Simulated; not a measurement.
# The valence band of GaAs as photoemission sees it, part 2 of 2

What would valence photoemission of GaAs look like, and what sets its shape?

From the literature, measured:
- Band energy, binding energy of the Ga-dominated valence-band density-of-states peak, Fermi level placed at mid-gap: 7.8 eV (angle-integrated standing-wave hard X-ray photoemission at about 2.7 keV; undoped (001) single crystal, HCl etched; approximate peak position used to align experiment and theory; 20 K; Energy zero not measured: Fermi level placed at middle of calculated gap, axis calibrated on valence band maximum; peak used to align with theory; resolution about 0.3 eV). “Element- and momentum-resolved electronic structure of the dilute magnetic semiconductor manganese doped gallium arsenide”, 2018, pmc:6098022.
- Spin–orbit splitting, cubic Dresselhaus coefficient gamma of the conduction band, H = gamma sum sigma_i k_i (k_{i+1}^2 - k_{i+2}^2); spin splitting is twice the precession term: 24 eV A3 (earlier experiment quoted by the authors; bulk GaAs; Literature value quoted in passing in the theory discussion; factor-of-two convention (gamma versus 2 gamma) differs between sources; sign not determined). Quoted in “Weak Antilocalization and Spin Precession in Quantum Wells”, 1996, arxiv:cond-mat/9602068.

DFT, PBEsol, plane-wave PAW, default files, scalar-relativistic (the session's first sound run).

So far, gap on the path (eV): step 2 (self-consistent run, DOS and bands) 0.443.

### 3. With spin–orbit coupling

This step: DFT, PBEsol, plane-wave PAW, default files, with spin-orbit coupling.

Spin–orbit coupling splits and shifts levels of heavy atoms, so the bands are solved again with spinors.

input.yaml

```yaml
crystal:
  lattice:
    - [0.0, 2.82685, 2.82685]
    - [2.82685, 0.0, 2.82685]
    - [2.82685, 2.82685, 0.0]
  atoms:
    - { symbol: As, position: [0.75, 0.75, 0.75] }
    - { symbol: Ga, position: [0.0, 0.0, 0.0] }
kpoints:
  mp_grid: { grid: [12, 12, 12] }
  band_path:
    path:
      - [[0.0, 0.0, 0.0], [-0.5, -0.5, 0.0], [-0.375, -0.375, 0.25]]
      - [[-0.375, 0.0, 0.375], [0.0, 0.0, 0.0], [0.0, 0.0, 0.5], [-0.5, -0.25, 0.25], [-0.5, -0.5, 0.0]]
    npoints: 15
scf:
  occupations: { method: fermi_dirac, width: 0.05 }
  n_extra_bands: 16
hamiltonian:
  xc: pbesol
  pseudopotentials: { kind: paw_fr }
output:
  forces: true
  stress: true
  dos:
    projected: true
    de: 0.05
    e_range: [-36, 12]
    nscf_kmesh: { grid: [20, 20, 20] }
    method: { smearing: { sigma: 0.08, scheme: gaussian } }
  fatbands: true
magnetization:
  noncollinear: true
  spin_orbit: true
```

Launch:

```bash
> dft run input.yaml --threads 2 --pin off --max-ram 4096MiB --backend cpu --events-out ev --progress --plain --runs-dir out
```

Elapsed: 73 s, on 2 threads of AMD EPYC 7R43, shared host; peak memory 0.79 GiB; 2.4 min of CPU time.

Numbers from this step:

```
free energy            : -8557.0573 eV
Fermi energy           : 8.355 eV
gap by band count      : 0.3335 eV
pressure               : 0.2017 GPa
DOS at the Fermi level : 4.00e-4 states/eV/cell
gap on the path        : 0.3330 eV
```

Electronic bands along the path, in eV, zero at the Fermi level; v1 is the highest filled band, c1 the lowest empty one:

```
          point     v4     v3     v2     v1    c1    c2    c3    c4
              Γ  -0.21  -0.21  -0.21  -0.21  0.12  0.12  3.25  3.25
0.47 of the way  -1.96  -1.96  -1.84  -1.84  1.69  1.69  2.93  2.93
              X  -3.06  -3.06  -2.98  -2.98  1.03  1.03  1.26  1.26
0.47 of the way  -3.52  -3.49  -2.92  -2.92  1.22  1.22  2.04  2.07
              U  -4.25  -4.20  -2.60  -2.60  1.55  1.55  4.21  4.28
      jump to K  -4.25  -4.20  -2.60  -2.60  1.55  1.55  4.21  4.28
0.53 of the way  -2.62  -2.56  -0.91  -0.91  2.23  2.29  4.17  4.22
              Γ  -0.21  -0.21  -0.21  -0.21  0.12  0.12  3.25  3.25
0.47 of the way  -1.06  -1.06  -0.85  -0.84  1.11  1.11  4.13  4.13
              L  -1.58  -1.58  -1.37  -1.37  0.60  0.60  4.23  4.23
0.47 of the way  -3.48  -3.43  -2.19  -2.17  2.50  2.55  3.75  3.76
              W  -3.96  -3.84  -3.72  -3.68  4.14  4.30  4.35  4.35
0.53 of the way  -3.51  -3.42  -3.37  -3.34  1.99  2.03  2.21  2.28
              X  -3.06  -3.06  -2.98  -2.98  1.03  1.03  1.26  1.26
```

Of the projections kept (As s, As p, Ga s, Ga p, not projected), the largest for each band there; the rest of the weight can lie on other orbitals:

```
point         v4         v3         v2         v1         c1         c2         c3         c4
    Γ  As p 0.86  As p 0.86  As p 0.86  As p 0.86  Ga s 0.59  Ga s 0.59  Ga p 0.85  Ga p 0.85
    X  As p 0.65  As p 0.65  As p 0.64  As p 0.64  Ga p 0.67  Ga p 0.67  As p 0.45  As p 0.45
    U  As p 0.58  As p 0.57  As p 0.66  As p 0.66  Ga p 0.38  Ga p 0.40  As p 0.33  As p 0.33
    K  As p 0.58  As p 0.57  As p 0.66  As p 0.66  Ga p 0.38  Ga p 0.40  As p 0.33  As p 0.33
    Γ  As p 0.86  As p 0.86  As p 0.86  As p 0.86  Ga s 0.59  Ga s 0.59  Ga p 0.85  Ga p 0.85
    L  As p 0.73  As p 0.73  As p 0.73  As p 0.73  Ga s 0.37  Ga s 0.37  Ga p 0.62  Ga p 0.62
```

Side by side:

```
                               quantity  this run  base run  difference
                   gap on the path (eV)   0.33300   0.44300      -0.110
DOS at the Fermi level (states/eV/cell)  4.000e-4         0      4.0e-4
```

The two runs differ clearly in the gap on the path: 0.333 eV against 0.443 eV.

### 4. With r²SCAN

This step: DFT, r2SCAN, plane-wave PAW, default files, scalar-relativistic.

The run is repeated with r²SCAN on the same cell, to see how much the levels hang on the functional.

input.yaml, the sections that differ from step 3:

```yaml
scf:
  occupations: { method: fermi_dirac, width: 0.05 }
  n_extra_bands: 8
hamiltonian:
  xc: r2scan
  pseudopotentials: { kind: paw }
output:
  forces: true
  stress: true
  dos:
    projected: true
    de: 0.05
    e_range: [-36, 12]
    nscf_kmesh: { grid: [20, 20, 20] }
  fatbands: true
# crystal, kpoints: as in step 3
# magnetization: removed
```

Elapsed: 28 s, on 2 threads; peak memory 0.55 GiB.

This step gave:

- free energy: -8655.7574 eV
- Fermi energy: 8.488 eV
- gap by band count: 1.016 eV
- pressure: 0.5146 GPa
- share of occupied states in no projected shell: 0.0021 of the occupied states in the window
- DOS at the Fermi level: 0 states/eV/cell
- gap on the path: 1.016 eV

The electronic bands at the labelled points (eV, zero at the Fermi level; v1 is the highest filled band, c1 the lowest empty one):

```
          point      v4     v3     v2     v1    c1    c2     c3     c4
              Γ  -13.78  -0.57  -0.57  -0.57  0.44  3.48   3.48   3.48
0.47 of the way  -12.93  -4.40  -2.19  -2.19  1.81  3.16   6.21   6.21
              X  -11.15  -7.56  -3.35  -3.35  1.19  1.38  10.31  10.31
0.47 of the way  -11.14  -7.51  -3.82  -3.25  1.37  2.20   9.39   9.57
              U  -11.19  -7.36  -4.54  -2.91  1.71  4.46   7.98   8.03
      jump to K  -11.19  -7.36  -4.54  -2.91  1.71  4.46   7.98   8.03
0.53 of the way  -12.84  -4.92  -2.86  -1.18  2.44  4.44   4.45   5.52
              Γ  -13.78  -0.57  -0.57  -0.57  0.44  3.48   3.48   3.48
0.47 of the way  -13.14  -4.47  -1.22  -1.22  1.31  4.33   4.33   5.61
              L  -11.93  -7.38  -1.76  -1.76  0.80  4.42   4.42   7.73
0.47 of the way  -11.61  -7.23  -3.74  -2.48  2.69  3.96   6.08   7.70
              W  -11.10  -7.36  -4.22  -4.01  4.46  4.50   5.34   5.92
0.53 of the way  -11.13  -7.48  -3.77  -3.68  2.18  2.38   8.37   8.56
              X  -11.15  -7.56  -3.35  -3.35  1.19  1.38  10.31  10.31
```

Of the projections kept (As s, As p, Ga s, Ga p, not projected), the largest for each band there; the rest of the weight can lie on other orbitals:

```
point         v4         v3         v2         v1         c1         c2                  c3                  c4
    Γ  As s 0.59  As p 0.86  As p 0.86  As p 0.86  Ga s 0.59  Ga p 0.85           Ga p 0.85           Ga p 0.85
    X  As s 0.69  Ga s 0.52  As p 0.65  As p 0.65  Ga p 0.66  As p 0.45           Ga p 0.62           Ga p 0.62
    U  As s 0.68  Ga s 0.52  As p 0.59  As p 0.67  Ga p 0.39  As p 0.32  not projected 0.47           Ga p 0.58
    K  As s 0.68  Ga s 0.52  As p 0.59  As p 0.67  Ga p 0.39  As p 0.32  not projected 0.47           Ga p 0.58
    Γ  As s 0.59  As p 0.86  As p 0.86  As p 0.86  Ga s 0.59  Ga p 0.85           Ga p 0.85           Ga p 0.85
    L  As s 0.61  As p 0.47  As p 0.74  As p 0.74  Ga s 0.38  Ga p 0.62           Ga p 0.62  not projected 0.82
```

Simulated valence spectra by photon energy, shown to 13 eV, since a deeper line would dwarf them at some energies; the 100 % can be that line's tail at the edge; this run's widths, added to any smearing of the DOS itself: Gaussian 0.3 eV, Lorentzian 0.2 eV plus 0.03 an eV of depth. The intensity by binding energy, zero at the Fermi level; values in % of the maximum within 13 eV:

```
binding energy (eV)  21.2 eV  40.8 eV  150 eV  1486.7 eV  8047.8 eV
                 -1     1.22     1.89    2.64       1.55      0.545
                  0     2.82     3.53    3.39       2.74      0.984
                  1     29.7     29.2    11.2       20.7       7.17
                  2     90.5     88.0    28.2       62.6       22.5
                  3     99.9     99.9    32.0       72.4       28.3
                  4     70.0     74.2    26.2       55.2       24.5
                  5     18.2     26.7    14.6       22.1       14.5
                  6     20.5     36.3    20.0       31.0       23.6
                  7     49.7     89.1    39.9       74.6       58.7
                  8     6.60     14.7    15.0       12.8       8.73
                  9     1.68     7.79    15.8       7.48       4.13
                 10    0.893     10.7    22.8       11.0       7.12
                 11     1.12     46.3    58.2       52.2       50.1
                 12        -     81.1    96.5       90.3       87.6
```

Spectra as before, but with a recipe of its own (widths, and in some runs the light), which changes peak heights and what is resolved: Gaussian 0.3 eV, Lorentzian 0.2 eV plus 0.03 times the binding energy, linear light, analyser at 10°, Fermi edge at 77 K; some photon energies differ too.

The two runs compared:

```
            quantity  this run  base run  difference
gap on the path (eV)     1.016   0.44300       0.573
```

One result that differs is the gap on the path, 1.02 eV against 0.443 eV.

At this level the gap is 1.02 eV on the path.

### 5. Another try

In this try the input is made faulty on purpose, to show what that does.

This step: DFT, PBEsol, plane-wave PAW, default files, scalar-relativistic; changed: scf.max_iter = 60.

input.yaml

```yaml
crystal:
  lattice:
    - [0.0, 2.82685, 2.82685]
    - [2.82685, 0.0, 2.82685]
    - [2.82685, 2.82685, 0.0]
  atoms:
    - { symbol: As, position: [0.75, 0.75, 0.75] }
    - { symbol: Ga, position: [0.0, 0.0, 0.0] }
kpoints:
  mp_grid: { grid: [12, 12, 12] }
scf:
  n_extra_bands: 8
  max_iter: 60
hamiltonian:
  xc: pbesol
  pseudopotentials: { kind: paw }
output:
  forces: true
  stress: true
  dos:
    projected: true
    de: 0.05
    e_range: [-36, 12]
    nscf_kmesh: { grid: [20, 20, 20] }
```

Wall time 0.04 s (2 threads); peak memory 0.03 GiB.

The input was rejected at the start.

The program's message: “Error: YAML parse error: `scf.occupations.method` is required: fixed only where the cell keeps a band gap throughout the run, explicit beside scf.occupations.values (under evaluate: without them), els …”

The change that led to it: scf.occupations = null.

### 6. Another try

This step: DFT, PBEsol, plane-wave PAW, default files, scalar-relativistic; changed: scf.convergence.dr2_threshold = -1e-06, scf.max_iter = 100.

Changes to input.yaml since step 5:

```diff
@@ -11,4 +11,6 @@
 scf:
+  occupations: { method: fermi_dirac, width: 0.05 }
   n_extra_bands: 8
-  max_iter: 60
+  convergence: { dr2_threshold: -1.0e-06 }
+  max_iter: 100
 hamiltonian:
```

It took 0.05 s on 2 threads; peak memory 0.04 GiB.

The input was rejected at the start.

The program's message: “Error: invalid value for `scf.convergence.dr2_threshold`: must be finite and > 0; got -0.000001 eV”

The change that led to it: scf.convergence.dr2_threshold = -1e-06.

### 7. Summary of results

```json
{
 "least gap on the mesh and the path": "0.44 eV",
 "strongest listed peak within 13 eV of the zero, at 1486.7 eV": "10.9 eV binding, mostly As 4s",
 "strongest listed peak within 13 eV of the zero, at 21.2 eV": "2.6 eV binding, mostly As 4p",
 "PBEsol (11 s on 2 threads)": "gap 0.44 eV, highest Al Kα peak within 13 eV at 10.9 eV (As 4s)",
 "spin–orbit (73 s on 2 threads)": "gap 0.33 eV, highest Al Kα peak within 13 eV at 11.0 eV (As 4s)",
 "r²SCAN (28 s on 2 threads)": "gap 1.02 eV, highest Al Kα peak within 13 eV at 11.7 eV (As 4s)"
}
```

GaAs is an insulator or semiconductor at the base level (gap 0.44 eV), and its valence spectrum changes with photon energy as the shells' cross sections do. At 21.2 eV the valence spectrum has its highest listed peaks within 10.8 eV at 2.6 eV (As 4p) and 6.8 eV (As 4p). At 1486.7 eV the valence spectrum has its highest listed peaks within 13 eV at 2.7 eV (As 4p), 6.8 eV (Ga 4s) and 10.9 eV (As 4s), and the deeper As 3d line at 35.5 eV is higher still (without the spin–orbit splitting that a measurement shows). The shell named is the one with most of the intensity, cross sections included, not always the one with most states there. In the main run, from 1486.7 eV towards hard X-rays the As 4s share grows by 25 points, as its cross section falls more slowly with photon energy than those of the shells it gains on. With spin-orbit coupling on, the gap goes from 0.44 to 0.33 eV. With r²SCAN, the gap goes from 0.44 to 1.02 eV. No difference from the measured values is worked out, since they weren't matched one to one with these outputs. At 21.2 eV the area is led by As 4p (88 %), at 5950 eV by As 4s (30 %), since cross sections fall faster with photon energy for shells of higher angular momentum. Kohn–Sham levels aren't quasiparticle energies, so peak positions are approximate. Semilocal functionals underbind filled localised shells, so the As 3d and Ga 3d peak should lie deeper in a measurement, and spin–orbit coupling splits d and f lines of heavy atoms. Each run has its own recipe for the spectra (widths, photon energies, in some runs the light), so peak heights and places can differ between runs for that reason too. Semilocal Kohn–Sham gaps are too small as a rule. Runs of this task that aren't shown: a run on the same cell and settings as one shown. Where the gap is narrow, the read-outs count from the Fermi level, which lies inside the gap.

[Logs are printed without paths, hosts, clocks, repeated set-up lines and the standing remarks that a program may print on its own settings, such as how far it seeks lower states.]

[Hosts, paths, dates, database ids (printed as entryN), source tags and the programs' standing remarks are cut or masked in the printed files.]

[Maps of the electrostatic potential energy from the program leave out the sawtooth potential of an applied field or a dipole correction, so their vacuum need not be flat; work functions include it.]

[Peak lists hold at most the 14 tallest peaks of each spectrum; further lines can be left out.]
